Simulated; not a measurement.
# LiF (Fm-3m): V_Li-Cl_F, q = 0, part 2 of 2

Aim: the structure, spin and electronic states of V_Li-Cl_F in LiF (Fm-3m) with charge 0. The model is a cell of 54 host atoms with 1 site emptied and Cl put on another atom's site.

Plane-wave PAW DFT, PBEsol; relaxation and single points of a defect supercell.

So far: Set-up; Relaxing the atoms, PBEsol.

**3. Single point**

Level of this step: plane-wave PAW DFT, PBEsol; single point of a neutral defect supercell on the structure relaxed with PBEsol; PAW set soft_1.

Defect states can disperse in a cell of this size, so the energy is taken again at a 2×2×2 shifted mesh, on the relaxed structure. This run also reports how far each state near the gap is spread, and the spin density at the nuclei.

The sampling is now a 2×2×2 shifted mesh.

q0_M1.point/input.yaml reads:

```yaml
crystal:
  checkpoint: "../q0_M1.relax.run"
  host: checkpoint
basis:
  ecutwfc: 420
  xc_grid: 2
hamiltonian:
  xc: pbesol
  pseudopotentials: { kind: paw, paw: { folder: soft_1 }, xc_functional: pbe }
kpoints:
  mp_grid: { grid: [2, 2, 2], shift: [0.5, 0.5, 0.5] }
magnetization:
  spin_polarized: true
  initial_magnetization: 1
  spin_locking: { lock_magnetization: hard }
scf:
  occupations: { method: fermi_dirac, width: 0.01 }
  max_iter: 60
output:
  forces: true
  eigenvalues: true
  charged_corrections:
    epsilon: 2.09
    static_epsilon: 9.46
    defect_position: [0.583333, 0.583333, 0.416667]
  eigenstates: { localisation: true }
  populations: true
  efg: {}
  band_densities: [{ bands: [v1, v1] }, { bands: [c1, c1] }]
  write_density: true
  write_potential: true
  volumetric_format: npy
  elf: true
checkpoint:
  read: "../q0_M1.relax.run"
  write: "../q0_M1.point.run"
  compress: false
  write_wavefunctions: false
  write_every: 100000
```

Started as:

```
$ dft run input.yaml --threads 4 --pin off --max-ram 7536MiB --backend cpu --events-out ev --progress --plain --runs-dir out
```

Numbers of over 12 decimals in the logs are rounded to 6 here.

What it wrote:

```text
[...]
crystal.checkpoint: the structure is that of <dir>, a `relax` run, at its step 7: its result, under pbesol at a charge of 0 e; 53 atoms read, 0 with a starting moment; crystal.structure_sha256 for this input is
[...]
Crystal: 53 atoms, lattice volume = 434.138 Å³
Basis set: ecut = 420 eV, 8441 PW (Γ), exchange–correlation on 120×120×120 points (8 copies of the dense FFT grid, shifted against one another)
Bands: 187, of which v1, the nominal top of the filled ones, is band 134 counted from 1 (133 counted from 0)
Symmetry: 1 space group operations
[...]
k-points: 4 of 8 (time reversal used)
[...]
Stability of the state it starts from, as read at its close in the collinear treatment: not read negative (Ritz values of 1 − χ₀K, real part plus size of imaginary part, from 0.96 to 1.1, by its mixing steps under no symmetry); [...]
Starting moments: Σ|m| = 1 μB on 53 of 53 sites; this step starts from the density that it was given
[...]
iter 1 solved again at ethr=1.43e-5 eV; its pass at ethr=3.10e-3 eV (dr2=3.81e-2 eV) is discarded
[...]
SCF iter  10: F=-27228.196118 eV  HF=-27228.196118 eV  |F-HF|=9.31e-10  |Δ(HF+E_count)|=   8.56e-9  Δρ=7.79e-7 (↑4.32e-7 ↓7.79e-7)  dr2=2.84e-9  dr2_m=6.65e-10  M=1.000 μB ∫|m|=1.060 μB  ethr=3.72e-12  ⟨swp⟩=6.6  Hψ=6493  notcnv=0
SCF 1 converged in 10 iterations: F = -27228.196118 eV  dr2 = 2.84e-9
[...]
SCF converged after 10 iterations
[...]
Magnetization: 1.0000 μB (134.0000 up, 133.0000 down)
Absolute magnetization: 1.0599 μB (∫|ρ↑−ρ↓|, with the PAW one-centre terms)
[...]
Per-site moments (μB) at R_I (Å): [(-5.016551213802273e-7, 0.787480), (0.00435138, 0.819132), (7.996075168946667e-6, 0.811499), [... 50 left out ...]
Free energy (F): -27228.196118 eV
[...]
Internal energy: -27228.195441 eV  (E = F + TS)
E sigma→0 (E₀):  -27228.195779 eV
Entropy (-TS):   -0.000677 eV (-0.013 meV/atom)
Fermi energy:    1.877685 (↑ 6.088681, ↓ 1.877685) eV
[...]
--- Forces (eV/Å), atoms counted from 1 ---
  atom   1  Li     0.00247503     0.00200660     0.00083881
  atom   2  F      0.00985592     0.00985426    -0.01643235
  [... 25 atoms left out ...]
  atom  28  Cl    -0.00236334    -0.00316006     0.02835438
  [... 3 atoms left out ...]
  atom  32  F      0.03876733    -0.01599739    -0.02179801
  atom  33  Li    -0.00744342    -0.00545918     0.03719913
  atom  34  F     -0.04907175     0.00181822    -0.02420116
  atom  35  Li    -0.01053774     0.01164744    -0.05335338
  [... 8 atoms left out ...]
  atom  44  F     -0.01649923     0.03911137    -0.02155978
  atom  45  Li    -0.00510678    -0.00982821     0.03722351
  atom  46  F      0.00325030    -0.04950152    -0.02268745
  atom  47  Li     0.01112012    -0.00991172    -0.05229572
  [... 4 atoms left out ...]
  atom  52  Li     0.02079734     0.01990896    -0.00916525
  [... 1 atom left out ...]
  max |Σ_I F_I| component: 9.50e-6 eV/Å
--- PAW observables at the nuclei: V_zz in 10²¹ V/m², potentials from the cell's mean, atoms counted from 1 ---
  [... 54 lines on atoms farther from the defect left out ...]
  atom  28  Cl V_zz =   +33.690944   η = 0.0127   by run symmetry: allowed
            electrostatic potential = -1771.940467 V   contact ρ = 24201.185182 e/Å³   contact ρ_s (e/Å³): all electrons +0.584781, valence +0.859720
  [... 6 lines on atoms farther from the defect left out ...]
  atom  32  F  V_zz =    +3.474552   η = 0.0889   by run symmetry: allowed
[...]
atom  33  Li V_zz =    -0.030936   η = 0.8717   by run symmetry: allowed
[...]
atom  34  F  V_zz =    -0.894842   η = 0.6579   by run symmetry: allowed
[...]
atom  35  Li V_zz =    -0.038028   η = 0.1522   by run symmetry: allowed
[...]
atom  44  F  V_zz =    +3.587317   η = 0.0846   by run symmetry: allowed
[...]
atom  45  Li V_zz =    -0.031276   η = 0.8585   by run symmetry: allowed
[...]
atom  46  F  V_zz =    -0.878352   η = 0.7071   by run symmetry: allowed
[...]
atom  47  Li V_zz =    -0.037604   η = 0.1669   by run symmetry: allowed
[...]
atom  52  Li V_zz =    -0.026141   η = 0.0921   by run symmetry: allowed
[...]
--- Band table (eV; the first three rows and the last of 8) ---
[...]
[... further k-points left out ...]
--- Löwdin populations: 53 sites ---
  site symbol       q [e]    m [muB]
     0     Li      2.2211    -0.0000
     1      F      7.7162     0.0046
  [... 25 atoms left out ...]
    27     Cl      7.0956     0.6019
  [... 3 atoms left out ...]
    31      F      7.6603     0.0970
    32     Li      2.2383    -0.0014
    33      F      7.7063     0.0359
    34     Li      2.2382    -0.0009
  [... 8 atoms left out ...]
    43      F      7.6588     0.0990
    44     Li      2.2383    -0.0014
    45      F      7.7057     0.0368
    46     Li      2.2382    -0.0009
  [... 4 atoms left out ...]
    51     Li      2.2221    -0.0004
  [... 1 atom left out ...]
  spilling = 0.005888 (of n_electrons = 267.000000)
--- Band densities, each state counted as filled ---
  window                                       electrons  max residual (eV)  cut levels
  bands: [v1, v1]                    1.000000 + 1.000000             2.1e-4           0
  bands: [c1, c1]                    1.000000 + 1.000000             1.2e-4           0
```

Elapsed: 53 s, on 4 threads of Arm Neoverse V2, shared host; peak memory 1.9 GiB.

In the SCF lines HF is the Harris–Foulkes energy and dr2 the Hartree energy of the density residual, in eV; the loop may stop once dr2 is under the threshold and the program's other checks hold. Hψ counts applications of the Hamiltonian.

Under PBEsol at a 2×2×2 shifted mesh the largest force component on this structure is 0.05 eV/Å.

From eigenstates.tsv, first k-point; energies on the run's zero. The participation number counts the atoms that a state is spread over, of 53; bands count from 0.

```
spin  band  energy (eV)  occupation  participation  largest share on  share
down   127        1.003        1.00           17.6               F36   0.13
down   128        1.062        1.00           12.2                F2   0.17
down   129        1.127        1.00            9.4               F34   0.18
down   130        1.172        1.00            6.9               F50   0.34
down   131        1.712        1.00            4.1              Cl28   0.46
down   132        1.843        0.97            4.7              Cl28   0.43
down   133        2.097        0.00            3.2              Cl28   0.53
down   134       10.546        0.00           52.0                F6   0.02
down   135       11.470        0.00           45.6              Cl28   0.04
down   136       11.672        0.00           38.5               F30   0.06
down   137       11.812        0.00           38.6               F12   0.05
  up   128        1.007        1.00           14.3                F2   0.15
  up   129        1.087        1.00           11.8                F4   0.15
  up   130        1.157        1.00            7.1               F50   0.33
  up   131        1.353        1.00            6.4              Cl28   0.34
  up   132        1.537        1.00            4.9              Cl28   0.41
  up   133        1.644        1.00            5.1              Cl28   0.40
  up   134       10.533        0.00           52.0              Li29   0.03
  up   135       11.453        0.00           45.4              Cl28   0.04
  up   136       11.658        0.00           37.1              Cl28   0.06
  up   137       11.774        0.00           37.3              Cl28   0.05
  up   138       11.857        0.00           43.5                F4   0.05
```

Under PBEsol at the first k-point of a 2×2×2 shifted mesh, the highest filled state is spin down, spread over 5 of 53 atoms, and the lowest empty one, 0.25 eV above it, is spin down, spread over 3 of 53 atoms.

Valence electrons by atom (Löwdin), nearest atoms first, with the excess over far atoms of the same element, which can also hold differences between inequivalent host sites (the log counts sites from 0):

```
atom  distance from the centre (Å)  electrons  excess
Cl28                          0.64      7.096       -
 F32                          2.34      7.660  -0.059
 F44                          2.34      7.659  -0.061
 F34                          2.40      7.706  -0.013
 F46                          2.41      7.706  -0.014
Li35                          2.43      2.238   0.017
Li47                          2.44      2.238   0.017
Li33                          2.46      2.238   0.017
```

The largest moments in the atoms' spheres: Cl28 0.43, F44 0.09, F32 0.09, F46 0.03, F12 0.03, F24 0.03 μB.

Contact couplings A = (2/3) μ0 ge μB gN μN ρs / (2S h), for each element's most abundant magnetic isotope:

```
atom  isotope  distance from the centre (Å)  contact spin density (e/Å³)  A (MHz)
 F44      19F                          2.34                        0.101     62.7
 F32      19F                          2.34                       0.0974     60.8
Cl28     35Cl                          0.64                        0.585     38.0
 F46      19F                          2.41                       0.0275     17.1
 F34      19F                          2.40                       0.0264     16.5
 F12      19F                          3.55                       0.0254     15.8
 F24      19F                          3.55                       0.0249     15.5
 F10      19F                          3.56                       0.0126      7.9
 F22      19F                          3.57                       0.0123      7.7
 F26      19F                          3.07                     -0.00793     -4.9
```

Spin density in the ac plane at fractional y = 0.583, through the centre, with atoms of Cl within 0.45 Å of it.

Ten even steps from '_' (0.00 e/Å³) to '@' (0.41 e/Å³), each cell a mean:
```
________________________________________________
________________________________________________
________________________________________________
________________________________________________
________________________________________________
________________________________________________
________________________________________________
________________________________________________
________________________________________________
________________________________________________
________________________________________________
____________________..____..____________________
________________________::++--__________________
________________________==@@##::________________
________________________::%%%%--..______________
__________________________::==::..______________
____________________________....________________
________________________________________________
________________________________________________
________________________________________________
________________________________________________
________________________________________________
________________________________________________
________________________________________________
```
Columns run along a (8.5 Å), rows up along c (8.5 Å). Atoms in or near the plane, at fractional coordinates: Cl at (0.53, 0.47).

Valence density in the ac plane at fractional y = 0.583, through the centre, with atoms of Cl within 0.45 Å of it. It is the smooth field of the valence electrons, not physical close to the nuclei.

Values in e/Å³, 13 rows by 16 columns, each cell a mean:
```
0.1 0.1 0.1 0.1 0.1 0.1 0.2 0.1 0.1 0.1 0.1 0.1 0.1 0.1 0.1 0.1
0.2 0.6 0.6 0.2 0.1 0.1 0.5 0.9 0.3 0.1 0.1 0.3 0.8 0.5 0.1 0.1
0.1 0.7 1.8 0.8 0.2 0.1 0.4 1.6 1.2 0.2 0.1 0.2 1.1 1.5 0.4 0.1
0.2 0.2 0.5 0.6 0.2 0.1 0.1 0.3 0.5 0.2 0.2 0.2 0.2 0.5 0.3 0.1
0.2 0.1 0.1 0.1 0.1 0.1 0.1 0.1 0.1 0.1 0.1 0.2 0.1 0.1 0.1 0.1
0.2 0.4 0.4 0.1 0.1 0.1 0.4 0.7 0.5 0.1 0.1 0.2 0.4 0.3 0.1 0.1
0.2 0.9 1.7 0.6 0.1 0.1 0.7 1.6 1.6 0.8 0.2 0.2 0.7 1.0 0.4 0.1
0.2 0.3 0.8 0.7 0.2 0.1 0.3 1.1 1.5 1.2 0.4 0.1 0.2 0.5 0.4 0.2
0.3 0.1 0.1 0.2 0.1 0.1 0.1 0.2 0.6 0.6 0.3 0.1 0.0 0.1 0.1 0.1
0.1 0.2 0.2 0.1 0.0 0.1 0.2 0.2 0.1 0.1 0.1 0.1 0.1 0.1 0.0 0.1
0.2 0.9 1.2 0.3 0.1 0.1 0.6 1.1 0.5 0.1 0.1 0.2 0.7 0.5 0.1 0.1
0.1 0.6 1.4 0.7 0.2 0.1 0.4 1.3 1.1 0.3 0.1 0.2 0.7 1.1 0.4 0.1
0.2 0.1 0.2 0.3 0.1 0.2 0.2 0.2 0.3 0.2 0.2 0.3 0.2 0.3 0.2 0.1
```
Columns run along a (8.5 Å), rows up along c (8.5 Å). Atoms in or near the plane, at fractional coordinates: Cl at (0.53, 0.47).

Electrostatic potential energy in the ac plane at fractional y = 0.583, through the centre, with atoms of Cl within 0.45 Å of it. With pseudopotentials it is smooth inside the atoms' cores, unlike the true potential.

Ten even steps from '0' (-18 eV) to '9' (9 eV), each cell a mean:
```
777899987678999876789998
988999998888999998889999
998899999988999999889999
996379999943799999537999
896028888850288889603888
678537877886588778865887
357889876789998645899986
446899987789998743689987
767899998788999865689998
888899998878899988889999
998899998743589999889999
995269998710027999857999
896028888710003899965888
788647888840000699998886
368998866774000689999975
347899875688644799999986
667899987788888899999998
888899998889999999999999
998899999889999999999999
984379999954899999879999
885038888850488889735888
678548876784488667865886
358899863578898635788885
457899874368998743689987
```
Columns run along a (8.5 Å; values clipped at the 3rd and 97th percentile), rows up along c (8.5 Å). Atoms in or near the plane, at fractional coordinates: Cl at (0.53, 0.47).

From the caveats of place-levels on the PBEsol run of this state at a 2×2×2 shifted mesh, each cut to its opening words:

- charge 0 (1 μB): its alignment with the host at atomic sites is doubtful: the cell is too small to show whether the defect's potential has decayed: take a larger one
- charge 0 (1 μB): the far atoms show a dipole or second moment of the defect's charge, for which the correction takes or leaves out 1.722 eV: further moments aren't read, and [...]

**4. What came out**

| Property | Result |
| --- | --- |
| charge | 0 |
| total moment | 1.00 μB, locked in the input |
| energy gained in the first finished relaxation of this state as set up | 2.13 eV, from the randomly displaced start |
| largest displacement from the ideal sites | 0.36 Å |
| atoms nearest to the centre | Cl 0.64, F 2.34, F 2.34, F 2.40, F 2.41, Li 2.43, Li 2.44, Li 2.46, Li 2.47 Å |
| highest filled state at the first k-point | spin down, spread over 5 of 53 atoms |
| lowest empty state at the first k-point | 0.25 eV above it, spin down, spread over 3 of 53 atoms |
| largest moment in an atom's sphere | 0.43 μB on Cl28 |
| largest contact hyperfine coupling | 63 MHz (19F, F44) |

What this shows: At charge 0 the cell relaxes by 2.13 eV from its start (a figure that depends in part on that start) in its first finished relaxation; after the last one (PBEsol) atoms stand up to 0.36 Å from the ideal sites; at the first k-point the highest filled state is spread over 5 of 53 atoms and the lowest empty one lies 0.25 eV above it. place-levels (PBEsol) holds charge 0 at 1 μB, and puts (+1/0) at 1.31 eV and (0/−1) at 1.44 eV above the valence top, with a gap of 9.06 eV. The energy fell by 2.130 eV from the randomly displaced start; against the sites as typed, Cl28 ends farthest off, by 0.36 Å, once the mean shift is taken out. Keep in mind: the images are only 8.5 Å apart; PBEsol makes the gap too small and tends to spread out bound carriers.

[Logs are printed without paths, hosts, clocks, repeated set-up lines and the standing remarks that a program may print on its own settings, such as how far it seeks lower states.]

[Hosts, paths, dates, database ids (printed as entryN), source tags and the programs' standing remarks are cut or masked in the printed files.]

[A defect's name tells the site on which it was built; relaxed atoms can leave that site.]

[For some hosts the program warned that the k-mesh of the response run may be too coarse for force constants and the static dielectric constant; such warnings are not shown here.]
